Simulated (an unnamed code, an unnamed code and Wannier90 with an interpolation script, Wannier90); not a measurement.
# G0W0 band structure of TiZnBi2O6 (P4mm), part 2 of 3

Wanted: quasiparticle gap and band widths of TiZnBi2O6 (P4mm) over the whole zone.

unnamed code; LDA, Wannier functions and G0W0, plane waves, PAW. Known limits of the many-body steps: not at the basis limit; d shell near the gap, gap tends to lie low; no spin-orbit coupling.

So far. Step 2 (LDA bands): The gap is indirect, with the least direct gap 0.70 eV higher. The pressure of -10 GPa says that this functional would shrink the cell; it is kept.

## Step 4: Wannier functions by Wannier90 (Bi:6s Bi:6p O:2p Ti:3d Zn:3d) on 8×8×8

Localised functions give a small Hamiltonian that interpolates between mesh points at no cost.

This step: maximally localised Wannier functions from the overlaps of LDA states (plane waves, PAW).

Contents of w.win:

```
num_iter = 1200
conv_tol = 1.0e-8
conv_window = 5
dis_num_iter = 4000
dis_conv_tol = 1.0e-8
dis_mix_ratio = 0.7
write_hr = true
use_ws_distance = false
num_print_cycles = 50
! dft wannier90 interface
! projections by site (counted from 0) and shell: 2 6S, 3 6S, 2 6P, 3 6P, 4 2P, 5 2P, 6 2P, 7 2P, 8 2P, 9 2P, 0 3D, 1 3D
! states of the run's bands (counted from 1): 1-57
num_bands = 57
num_wann  = 36
dis_win_min = -2.01
dis_win_max = 15.86
dis_froz_min = -2.01
dis_froz_max = 11.72
guiding_centres = true

begin unit_cell_cart
Ang
                 5.300761                      0.0                      0.0
                      0.0                 5.300761                      0.0
                      0.0                      0.0                 4.995445
end unit_cell_cart

begin atoms_frac
Ti                       0.5                      0.5                 0.414067
Zn                       0.0                      0.0                 0.447087
Bi                       0.0                      0.5                 0.999853
Bi                       0.5                      0.0                 0.999853
O                   0.257147                 0.257147                  0.27283
O                   0.257147                 0.742853                  0.27283
O                        0.0                      0.0                 0.829198
O                        0.5                      0.5                 0.771623
O                   0.742853                 0.742853                  0.27283
O                   0.742853                 0.257147                  0.27283
end atoms_frac

mp_grid = 8 8 8

[... the mesh's points ...]
```

Started as:

```
$ OMP_NUM_THREADS=1 mpirun -n 8 wannier90.x w > wannier90.x.log
```

Log:

```text
TEM
                                    ------

                              Lattice Vectors (Ang)
                    a_1     5.300761   0.000000   0.000000
                    a_2     0.000000   5.300761   0.000000
                    a_3     0.000000   0.000000   4.995445

                   Unit Cell Volume:     140.36235  (Ang^3)

                        Reciprocal-Space Vectors (Ang^-1)
                    b_1     1.185336   0.000000   0.000000
                    b_2     0.000000   1.185336   0.000000
                    b_3     0.000000   0.000000   1.257783

 *----------------------------------------------------------------------------*
 |   Site       Fractional Coordinate          Cartesian Coordinate (Ang)     |
 +----------------------------------------------------------------------------+
 | ti   1   0.50000   0.50000   0.41407   |    2.65038   2.65038   2.06845    |
 | zn   1   0.00000   0.00000   0.44709   |    0.00000   0.00000   2.23340    |
 | bi   1   0.00000   0.50000   0.99985   |    0.00000   2.65038   4.99471    |
 | bi   2   0.50000   0.00000   0.99985   |    2.65038   0.00000   4.99471    |
 | o    1   0.25715   0.25715   0.27283   |    1.36307   1.36307   1.36291    |
 | o    2   0.25715   0.74285   0.27283   |    1.36307   3.93769   1.36291    |
 | o    3   0.00000   0.00000   0.82920   |    0.00000   0.00000   4.14221    |
 | o    4   0.50000   0.50000   0.77162   |    2.65038   2.65038   3.85460    |
 | o    5   0.74285   0.74285   0.27283   |    3.93769   3.93769   1.36291    |
 | o    6   0.74285   0.25715   0.27283   |    3.93769   1.36307   1.36291    |
 *----------------------------------------------------------------------------*
                                ------------
                                K-POINT GRID
                                ------------

             Grid size =  8 x  8 x  8      Total points =  512

 *---------------------------------- MAIN ------------------------------------*
 |  Number of Wannier Functions               :                36             |
 |  Number of Objective Wannier Functions     :                36             |
 |  Number of input Bloch states              :                57             |
 |  Output verbosity (1=low, 5=high)          :                 1             |
 |  Timing Level (1=low, 5=high)              :                 1             |
 |  Optimisation (0=memory, 3=speed)          :                 3             |
 |  Length Unit                               :               Ang             |
 |  Post-processing setup (write *.nnkp)      :                 F             |
 |  Using Gamma-only branch of algorithms     :                 F             |
 *----------------------------------------------------------------------------*
 *------------------------------- WANNIERISE ---------------------------------*
 |  Total number of iterations                :              1200             |
 |  Number of CG steps before reset           :                 5             |
 |  Trial step length for line search         :             2.000             |
 |  Convergence tolerence                     :         0.100E-07             |
 |  Convergence window                        :                 5             |
 |  Iterations between writing output         :                50             |
 |  Iterations between backing up to disk     :               100             |
 |  Write r^2_nm to file                      :                 F             |
 |  Write xyz WF centres to file              :                 F             |
 |  Write on-site energies <0n|H|0n> to file  :                 F             |
 |  Use guiding centre to control phases      :                 T             |
 |  Use phases for initial projections        :                 F             |
 |  Iterations before starting guiding centres:                 0             |
 |  Iterations between using guiding centres  :                 1             |
 *----------------------------------------------------------------------------*
 *------------------------------- DISENTANGLE --------------------------------*
 |  Using band disentanglement                :                 T             |
 |  Total number of iterations                :              4000             |
 |  Mixing ratio                              :             0.700             |
 |  Convergence tolerence                     :         1.000E-08             |
 |  Convergence window                        :                 3             |
 *----------------------------------------------------------------------------*
 *-------------------------------- PLOTTING ----------------------------------*
 |  Plotting Hamiltonian in WF basis          :                 T             |
 *----------------------------------------------------------------------------*

 *---------------------------------- K-MESH ----------------------------------*
 +----------------------------------------------------------------------------+
 |                    Distance to Nearest-Neighbour Shells                    |
 |                    ------------------------------------                    |
 |          Shell             Distance (Ang^-1)          Multiplicity         |
 |          -----             -----------------          ------------         |
[...]
------------------------------------------
   A_mn = <psi_m|g_n> --> S = A.A^+ --> U = S^-1/2.A
   In dis_project... done
   Using an inner window (linner = T)
   In dis_proj_froz... done

                   Extraction of optimally-connected subspace
                   ------------------------------------------
 +---------------------------------------------------------------------+<-- DIS
 |  Iter     Omega_I(i-1)      Omega_I(i)      Delta (frac.)           |<-- DIS
 +---------------------------------------------------------------------+<-- DIS
       1      36.71297248      36.49469741       5.981E-03              <-- DIS
       2      36.48002147      36.38892241       2.503E-03              <-- DIS
       3      36.39137471      36.31427792       2.123E-03              <-- DIS
      50      35.90247034      35.90217924       8.108E-06              <-- DIS
     100      35.89975884      35.89976200      -8.795E-08              <-- DIS
     150      35.89973498      35.89973598      -2.788E-08              <-- DIS

             <<<      Delta < 1.000E-08  over  3 iterations     >>>
             <<< Disentanglement convergence criteria satisfied >>>

        Final Omega_I    35.89973563 (Ang^2)

 +----------------------------------------------------------------------------+

 Writing checkpoint file w.chk... done

 *------------------------------- WANNIERISE ---------------------------------*
 +--------------------------------------------------------------------+<-- CONV
 | Iter  Delta Spread     RMS Gradient      Spread (Ang^2)      Time  |<-- CONV
 +--------------------------------------------------------------------+<-- CONV

 ------------------------------------------------------------------------------
 Initial State
  WF centre and spread    1  (  0.000000,  2.650381,  5.064003 )     1.62964668
  WF centre and spread    2  (  2.650380, -0.000000,  5.064003 )     1.62964668
  WF centre and spread    3  ( -0.000000,  2.650381,  4.437477 )     2.98060250
  WF centre and spread    4  (  0.000000,  2.650380,  4.834024 )     2.71852406
  WF centre and spread    5  (  0.000000,  2.650381,  4.798232 )     2.62455953
  WF centre and spread    6  (  2.650380, -0.000000,  4.437477 )     2.98060250
  WF centre and spread    7  (  2.650381,  0.000000,  4.798232 )     2.62455953
  WF centre and spread    8  (  2.650380,  0.000000,  4.834024 )     2.71852406
  WF centre and spread    9  (  1.352543,  1.352543,  1.410849 )     0.87959574
  WF centre and spread   10  (  1.327112,  1.349818,  1.345345 )     1.00466577
[...]
WF centre and s
[... cut ...]
     0.31785595
[...]
Sum of centres and spreads ( 63.609132, 63.609132,100.036857 )    40.53147194

    300    -0.178E-07     0.0001319266       40.5314719424      36.10  <-- CONV
        O_D=      0.0134981 O_OD=      4.6182382 O_TOT=     40.5314719 <-- SPRD
 Delta: O_D= -0.9323046E-09 O_OD= -0.1687101E-07 O_TOT= -0.1780332E-07 <-- DLTA
 ------------------------------------------------------------------------------
 Cycle:    350
[...]
Sum of centres and spreads ( 63.609132, 63.609132,100.036858 )    40.53147079

    350    -0.447E-07     0.0001273973       40.5314707913      40.38  <-- CONV
        O_D=      0.0134981 O_OD=      4.6182371 O_TOT=     40.5314708 <-- SPRD
 Delta: O_D= -0.1684003E-08 O_OD= -0.4299349E-07 O_TOT= -0.4467749E-07 <-- DLTA
 ------------------------------------------------------------------------------
 Cycle:    400
[...]
Sum of centres and spreads ( 63.609132, 63.609132,100.036858 )    40.53146961

    400    -0.112E-07     0.0001092857       40.5314696130      44.52  <-- CONV
        O_D=      0.0134980 O_OD=      4.6182360 O_TOT=     40.5314696 <-- SPRD
 Delta: O_D= -0.2082483E-09 O_OD= -0.1103741E-07 O_TOT= -0.1124565E-07 <-- DLTA
 ------------------------------------------------------------------------------
 Cycle:    450
[...]
Sum of centres and spreads ( 63.609132, 63.609132,100.036858 )    40.53146868

    450    -0.577E-08     0.0000746170       40.5314686847      48.61  <-- CONV
        O_D=      0.0134980 O_OD=      4.6182351 O_TOT=     40.5314687 <-- SPRD
 Delta: O_D= -0.1890761E-09 O_OD= -0.5585590E-08 O_TOT= -0.5774666E-08 <-- DLTA
 ------------------------------------------------------------------------------

             <<<     Delta < 1.000E-08  over  5 iterations     >>>
             <<< Wannierisation convergence criteria satisfied >>>

 Final State
[...]
WF centre and spread   32  ( -0.000000, -0.000000,  2.217830 )     0.35415725
  WF centre and spread   33  (  0.000000, -0.000000,  2.244288 )     0.32079880
  WF centre and spread   34  (  0.000000,  0.000000,  2.244288 )     0.32079880
  WF centre and spread   35  ( -0.000000, -0.000000,  2.232799 )     0.31785590
  WF centre and spread   36  (  0.000000,  0.000000,  2.230232 )     0.31917670
  Sum of centres and spreads ( 63.609132, 63.609132,100.036859 )    40.53146801

         Spreads (Ang^2)       Omega I      =    35.899735630
        ================       Omega D      =     0.013497971
                               Omega OD     =     4.618234408
    Final Spread (Ang^2)       Omega Total  =    40.531468009
 ------------------------------------------------------------------------------

 Writing checkpoint file w.chk... done

 *---------------------------------------------------------------------------*
 |                               PLOTTING                                    |
 *---------------------------------------------------------------------------*

 All done: wannier90 exiting
```

This step gave:

* gauge-invariant spread: 35.90 Å²
* diagonal spread: 0.01350 Å²
* off-diagonal spread: 4.618 Å²
* total spread: 40.53 Å²
* disentanglement steps: 180
* r.m.s. interpolation error: 1.28e-4 eV
* r.m.s. error near the gap: 2.20e-4 eV

Near the gap the model misses directly solved bands by 0.2 meV r.m.s. and by 4 meV at most in the window tested. This tests the starting bands, not the corrections carried with them.

Wannier functions, by row:

| function | x (Å) | y (Å) | z (Å) | spread (Å²) | nearest atom | distance (Å) |
| --- | --- | --- | --- | --- | --- | --- |
| 1 | 0 | 2.65 | 5.381 | 1.965 | Bi3 | 0.386 |
| 2 | 2.65 | 0 | 5.381 | 1.965 | Bi4 | 0.386 |
| 3 | 0 | 2.65 | 4.078 | 1.98 | Bi3 | 0.917 |
| 4 | 0 | 2.65 | 4.834 | 2.746 | Bi3 | 0.161 |
| 5 | 0 | 2.65 | 4.794 | 2.658 | Bi3 | 0.201 |
| 6 | 2.65 | 0 | 4.078 | 1.98 | Bi4 | 0.917 |
| 7 | 2.65 | 0 | 4.794 | 2.658 | Bi4 | 0.201 |
| 8 | 2.65 | 0 | 4.834 | 2.746 | Bi4 | 0.161 |
| 9 | 1.351 | 1.351 | 1.412 | 0.843 | O5 | 0.052 |
| 10 | 1.328 | 1.346 | 1.358 | 0.884 | O5 | 0.039 |
| 11 | 1.346 | 1.328 | 1.358 | 0.884 | O5 | 0.039 |
| 12 | 1.351 | 3.95 | 1.412 | 0.843 | O6 | 0.052 |
| 13 | 1.328 | 3.955 | 1.358 | 0.884 | O6 | 0.039 |
| 14 | 1.346 | 3.972 | 1.358 | 0.884 | O6 | 0.039 |
| 15 | 0 | 0 | 4.024 | 1.061 | O7 | 0.118 |
| 16 | 0 | 0 | 4.123 | 0.765 | O7 | 0.02 |
| 17 | 0 | 0 | 4.123 | 0.765 | O7 | 0.02 |
| 18 | 2.65 | 2.65 | 3.876 | 0.872 | O8 | 0.022 |
| 19 | 2.65 | 2.65 | 3.851 | 0.712 | O8 | 0.003 |
| 20 | 2.65 | 2.65 | 3.851 | 0.712 | O8 | 0.003 |
| 21 | 3.95 | 3.95 | 1.412 | 0.843 | O9 | 0.052 |
| 22 | 3.972 | 3.955 | 1.358 | 0.884 | O9 | 0.039 |
| 23 | 3.955 | 3.972 | 1.358 | 0.884 | O9 | 0.039 |
| 24 | 3.95 | 1.351 | 1.412 | 0.843 | O10 | 0.052 |
| 25 | 3.972 | 1.346 | 1.358 | 0.884 | O10 | 0.039 |
| 26 | 3.955 | 1.328 | 1.358 | 0.884 | O10 | 0.039 |
| 27 | 2.65 | 2.65 | 1.935 | 1.134 | Ti1 | 0.134 |
| 28 | 2.65 | 2.65 | 2.131 | 0.955 | Ti1 | 0.063 |
| 29 | 2.65 | 2.65 | 2.131 | 0.955 | Ti1 | 0.063 |
| 30 | 2.65 | 2.65 | 2.072 | 0.854 | Ti1 | 0.003 |
| 31 | 2.65 | 2.65 | 2.066 | 0.973 | Ti1 | 0.003 |
| 32 | 0 | 0 | 2.218 | 0.354 | Zn2 | 0.016 |
| 33 | 0 | 0 | 2.244 | 0.321 | Zn2 | 0.011 |
| 34 | 0 | 0 | 2.244 | 0.321 | Zn2 | 0.011 |
| 35 | 0 | 0 | 2.233 | 0.318 | Zn2 | 0.001 |
| 36 | 0 | 0 | 2.23 | 0.319 | Zn2 | 0.003 |

Frozen up to 3.13 eV; above it the model need not follow the bands. The electronic bands at the labelled points (eV, zero at the valence-band top):

| point | band 42 | band 43 | band 44 | band 45 | band 46 | band 47 | band 48 | band 49 |
| --- | --- | --- | --- | --- | --- | --- | --- | --- |
| Γ | -1.05 | -1.05 | -0.88 | -0.86 | 1.88 | 2.88 | 3.67 | 3.67 |
| halfway | -1.10 | -1.08 | -0.92 | -0.65 | 2.05 | 3.33 | 3.49 | 3.84 |
| X | -1.10 | -1.05 | -0.72 | -0.28 | 2.16 | 3.20 | 3.54 | 3.73 |
| halfway | -1.48 | -0.91 | -0.57 | -0.16 | 2.49 | 2.81 | 3.21 | 3.63 |
| M | -1.50 | -0.94 | 0.00 | 0.00 | 2.23 | 2.70 | 2.79 | 3.79 |
| halfway | -1.56 | -1.01 | -0.70 | -0.62 | 2.35 | 3.22 | 3.50 | 3.76 |
| Γ | -1.05 | -1.05 | -0.88 | -0.86 | 1.88 | 2.88 | 3.67 | 3.67 |
| halfway | -0.99 | -0.90 | -0.88 | -0.87 | 2.17 | 2.23 | 3.48 | 3.48 |
| Z | -0.90 | -0.88 | -0.87 | -0.85 | 1.53 | 2.53 | 3.32 | 3.32 |
| halfway | -1.01 | -1.00 | -0.74 | -0.59 | 2.19 | 2.64 | 3.21 | 3.34 |
| R | -0.98 | -0.95 | -0.75 | -0.36 | 2.44 | 3.12 | 3.23 | 3.36 |
| halfway | -1.24 | -1.01 | -0.48 | -0.22 | 2.53 | 3.32 | 3.43 | 3.54 |
| A | -1.60 | -0.97 | -0.10 | -0.10 | 2.50 | 3.31 | 3.46 | 3.65 |
| halfway | -1.20 | -0.99 | -0.68 | -0.40 | 2.56 | 2.89 | 3.22 | 3.40 |
| Z | -0.90 | -0.88 | -0.87 | -0.85 | 1.53 | 2.53 | 3.32 | 3.32 |
| jump to X | -1.10 | -1.05 | -0.72 | -0.28 | 2.16 | 3.20 | 3.54 | 3.73 |
| halfway | -1.06 | -0.89 | -0.77 | -0.32 | 2.19 | 3.33 | 3.57 | 3.64 |
| R | -0.98 | -0.95 | -0.75 | -0.36 | 2.44 | 3.12 | 3.23 | 3.36 |
| jump to M | -1.50 | -0.94 | 0.00 | 0.00 | 2.23 | 2.70 | 2.79 | 3.79 |
| halfway | -1.54 | -0.99 | -0.05 | -0.05 | 2.64 | 2.74 | 3.00 | 3.73 |
| A | -1.60 | -0.97 | -0.10 | -0.10 | 2.50 | 3.31 | 3.46 | 3.65 |

The same for Kohn-Sham, solved directly:

| point | band 42 | band 43 | band 44 | band 45 | band 46 | band 47 | band 48 | band 49 |
| --- | --- | --- | --- | --- | --- | --- | --- | --- |
| Γ | -1.05 | -1.05 | -0.88 | -0.86 | 1.88 | 2.88 | 3.67 | 3.67 |
| X | -1.10 | -1.05 | -0.72 | -0.28 | 2.16 | 3.14 | 3.54 | 3.71 |
| M | -1.50 | -0.94 | 0.00 | 0.00 | 2.23 | 2.70 | 2.79 | 3.79 |
| Γ | -1.05 | -1.05 | -0.88 | -0.86 | 1.88 | 2.88 | 3.67 | 3.67 |
| Z | -0.90 | -0.88 | -0.87 | -0.85 | 1.53 | 2.53 | 3.32 | 3.32 |
| R | -0.98 | -0.95 | -0.75 | -0.36 | 2.44 | 3.12 | 3.22 | 3.36 |
| A | -1.60 | -0.97 | -0.10 | -0.10 | 2.50 | 3.31 | 3.46 | 3.65 |
| Z | -0.90 | -0.88 | -0.87 | -0.85 | 1.53 | 2.53 | 3.32 | 3.32 |
| X | -1.10 | -1.05 | -0.72 | -0.28 | 2.16 | 3.14 | 3.54 | 3.71 |
| R | -0.98 | -0.95 | -0.75 | -0.36 | 2.44 | 3.12 | 3.22 | 3.36 |
| M | -1.50 | -0.94 | 0.00 | 0.00 | 2.23 | 2.70 | 2.79 | 3.79 |
| A | -1.60 | -0.97 | -0.10 | -0.10 | 2.50 | 3.31 | 3.46 | 3.65 |

[end of part 2 of 3]

[Paths, hosts, dates, memory and timing lines, banners, echoed tables and standing remarks are left out of the program output.]

[Logs are printed without paths, hosts, clocks, repeated set-up lines and the standing remarks that a program may print on its own settings, such as how far it seeks lower states.]

[Runs of the session that timed out or met a known fault of the program may be left out.]

[Hosts, paths, dates, database ids (printed as entryN), source tags and the programs' standing remarks are cut or masked in the printed files.]
